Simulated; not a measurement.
# Angle-resolved view of the (100) face of wurtzite CdS (8-atom slab), part 3 of 3

Aim: the bands that angle-resolved photoemission would see on the (100) face of wurtzite CdS (8-atom slab), and the vacuum level. Spin–orbit coupling is left out of the bands unless a step names it.

DFT, PBEsol, plane-wave PAW, scalar-relativistic; PAW set soft_1.

So far, gap on the k-mesh (eV): step 2 (relaxing the atoms) 1.59.

## Step 3: Layer-resolved bands, DOS and potential (continued)

Shapes are the site's partial DOS without matrix elements, which overweights lines from ligand s bands. Emission peaks, by row:

| line | energy (eV) | height (%) |
| --- | --- | --- |
| S K-beta | -7.553 | 10.1 |
| S K-beta | -1.103 | 100 |
| S K-beta, E along x | -7.603 | 11.82 |
| S K-beta, E along x | -3.503 | 48.56 |
| S K-beta, E along x | -1.403 | 86.92 |
| S K-beta, E along y | -7.553 | 11.4 |
| S K-beta, E along y | -1.253 | 99.15 |
| S K-beta, E along z | -7.403 | 7.239 |
| S K-beta, E along z | -0.8534 | 128.8 |
| S L2,3 | -11.8 | 100 |
| S L2,3 | -6.903 | 11.62 |

Broadened DOS, unweighted empty DOS against E, zero at the valence-band maximum; read off at these points:

E (eV), broadened DOS, unweighted empty DOS (states/eV/cell) and a bar:
```
    -0.93       0.00 
    -0.63       0.00 
    -0.33       0.00 
    -0.03       0.00 
     0.07       0.00 
     0.37       0.00 
     0.67       0.00 
     0.97       0.00 
     1.37       0.09 
     1.67       0.19 #
     1.97       0.38 ##
     2.27       0.72 ###
     2.67       1.47 ######
     2.97       2.19 #########
     3.27       4.92 #####################
     3.57       5.69 ########################
     3.97       5.33 #######################
     4.27       6.11 ##########################
     4.47       7.00 ##############################
     4.57       6.80 #############################
     4.87       3.45 ###############
     5.27       2.36 ##########
     5.57       5.15 ######################
     5.87       6.23 ###########################
```

Recipe: projected DOS times atomic cross section and asymmetry factor (linear light, 0° from the polarisation), occupied states only, Fermi edge at 300 K, a Lorentzian width of 0.1 eV growing by 0.05 eV per eV of binding energy, and a resolution of 0.2 eV. Each atom is damped by exp[−depth/(λ cos θ)], θ = 45° from the normal, λ from the universal curve. Curves are cut 10 eV under the photon energy, above any shell that the free atom's threshold puts out of reach, or at the lower edge of the window: 10.5 eV at 21.2 eV, 14.2 eV at 40.8 eV, 14.2 eV at 1486.7 eV and 14.2 eV at 5414.7 eV. A star in tables and legends marks shells that hold the states left over by the projection (1.1 % of the filled ones), a stand-in for orbitals that the files don't project on. Matrix elements of the solid and inelastic losses aren't modelled, nor non-dipole terms, which matter above 3 keV.

Share of each shell in the spectrum's area (%), by photon energy:

| shell | 21.2 eV | 40.8 eV | 1486.7 eV | 5414.7 eV |
| --- | --- | --- | --- | --- |
| Cd 5s | 0.0 | 0.1 | 1.3 | 6.4 |
| Cd 4d | 34.3 | 95.5 | 86.3 | 70.7 |
| S 3s | 0.0 | 2.6 | 8.2 | 20.3 |
| S 3p | 65.2 | 1.7 | 4.1 | 2.3 |

Regions along c: top from 10.3 to 15.5 Å, middle from 7.7 to 10.1 Å. The top region's edge passes close to a layer, so the weights are only a guide.

States with weight above 0.08 nearest the zero at X of the zone, within the window kept, -7.2 to 5.4 eV (levels that the program groups as degenerate share a row):

| E (eV) | weight, total | weight, top | weight, middle |
| --- | --- | --- | --- |
| -3.16 | 1.00 | 0.41 | 0.13 |
| -2.92 | 1.00 | 0.20 | 0.48 |
| -2.04 | 1.00 | 0.26 | 0.41 |
| -1.77 | 1.00 | 0.45 | 0.07 |
| -1.73 | 1.00 | 0.41 | 0.13 |
| -1.59 | 1.00 | 0.21 | 0.44 |
| -1.00 | 1.00 | 0.42 | 0.10 |
| -0.99 | 1.00 | 0.30 | 0.36 |
| -0.87 | 1.00 | 0.41 | 0.10 |
| 3.52 | 1.00 | 0.18 | 0.56 |

States with weight above 0.08 nearest the zero at Γ of the zone, within the window kept, -7.2 to 5.4 eV (levels that the program groups as degenerate share a row):

| E (eV) | weight, total | weight, top | weight, middle |
| --- | --- | --- | --- |
| -1.82 | 1.00 | 0.25 | 0.40 |
| -1.21 | 1.00 | 0.25 | 0.38 |
| -0.88 | 1.00 | 0.36 | 0.23 |
| -0.83 | 1.00 | 0.37 | 0.20 |
| -0.63 | 1.00 | 0.37 | 0.21 |
| -0.39 | 1.00 | 0.37 | 0.20 |
| -0.34 | 1.00 | 0.30 | 0.31 |
| 0.00 | 1.00 | 0.37 | 0.19 |
| 1.59 | 1.00 | 0.33 | 0.28 |
| 2.71 | 1.00 | 0.36 | 0.21 |

States with weight above 0.08 nearest the zero at Y of the zone, within the window kept, -7.2 to 5.4 eV (levels that the program groups as degenerate share a row):

| E (eV) | weight, total | weight, top | weight, middle |
| --- | --- | --- | --- |
| -6.98 | 2.00 | 0.57 | 0.50 |
| -3.52 | 2.00 | 0.48 | 0.88 |
| -2.55 | 2.00 | 0.69 | 0.51 |
| -1.27 | 2.00 | 0.43 | 0.89 |
| -1.20 | 2.00 | 0.60 | 0.64 |
| -0.49 | 2.00 | 0.81 | 0.27 |
| -0.48 | 2.00 | 0.77 | 0.34 |
| 2.77 | 2.00 | 0.50 | 0.84 |
| 3.30 | 2.00 | 0.69 | 0.51 |
| 4.52 | 2.00 | 0.70 | 0.49 |

States with weight above 0.08 nearest the zero at S of the zone, within the window kept, -7.2 to 5.4 eV (levels that the program groups as degenerate share a row):

| E (eV) | weight, total | weight, top | weight, middle |
| --- | --- | --- | --- |
| -4.03 | 2.00 | 0.67 | 0.51 |
| -3.98 | 2.00 | 0.44 | 0.87 |
| -1.60 | 2.00 | 0.61 | 0.67 |
| -1.44 | 2.00 | 0.83 | 0.26 |
| -1.37 | 2.00 | 0.40 | 0.99 |
| -1.05 | 2.00 | 0.81 | 0.25 |
| 3.43 | 2.00 | 0.55 | 0.78 |
| 3.89 | 2.00 | 0.58 | 0.67 |
| 4.69 | 2.00 | 0.68 | 0.55 |
| 5.23 | 2.00 | 0.56 | 0.70 |

The largest force component on a free atom is 0.028 eV/Å, so the atoms are at rest for these settings too.

## Step 4: Summary of results

```yaml
ionisation_potential: 5.95 eV
electron_affinity_kohn_sham: 4.36 eV
cd_4d_centre_of_the_filled_part_above_minus_10_ev_from_the_plotted_curve_layer_3: -7.04 eV
cd_4d_centre_of_the_filled_part_above_minus_10_ev_from_the_plotted_curve_layer_1: -7.44 eV
```

The valence top of the (100) face of wurtzite CdS (8-atom slab) lies 5.95 eV below the vacuum and the lowest empty level 4.36 eV. The gap on the path is direct at Γ. These regions are too coarse for a count of the upper face's surface states. At 21.2 eV the valence spectrum has its highest listed peaks within 10.1 eV at 1.1 eV (S 3p), 2.8 eV (S 3p), 3.8 eV (S 3p) and 7.6 eV (Cd 4d). At 1486.7 eV the valence spectrum has its highest listed peak within 13 eV at 7.5 eV (Cd 4d). The shell named is the one with most of the intensity, cross sections included, not always the one with most states there. In the main run, from 1486.7 eV towards hard X-rays the S 3s share grows by 12 points, as its cross section falls more slowly with photon energy than those of the shells it gains on. Semilocal functionals put filled localised shells such as Cd 4d too near the top of the filled states. Spin–orbit coupling is left out, which matters for the heavy atoms here. The slab's own atoms span 5.2 Å, so bulk bands appear as a few quantum-well levels, and states of the two faces can mix. The affinity uses the Kohn–Sham gap, which is too small, so the true affinity is lower and the true ionisation potential usually higher.

Run times and hardware (PBEsol, CdS, 8 atoms, k-mesh 6×4×1, cutoff 420 eV), all on 4 threads of Intel Xeon at 2.50GHz (Skylake/Cascade Lake), shared host:

| run | wall time |
| --- | --- |
| relaxation of atoms | 87 s |
| SCF, states at listed k-points and DOS | 91 s |

[Logs are printed without paths, hosts, clocks, repeated set-up lines and the standing remarks that a program may print on its own settings, such as how far it seeks lower states.]

[Hosts, paths, dates, database ids (printed as entryN), source tags and the programs' standing remarks are cut or masked in the printed files.]

[Maps of the electrostatic potential energy from the program leave out the sawtooth potential of an applied field or a dipole correction, so their vacuum need not be flat; work functions include it.]
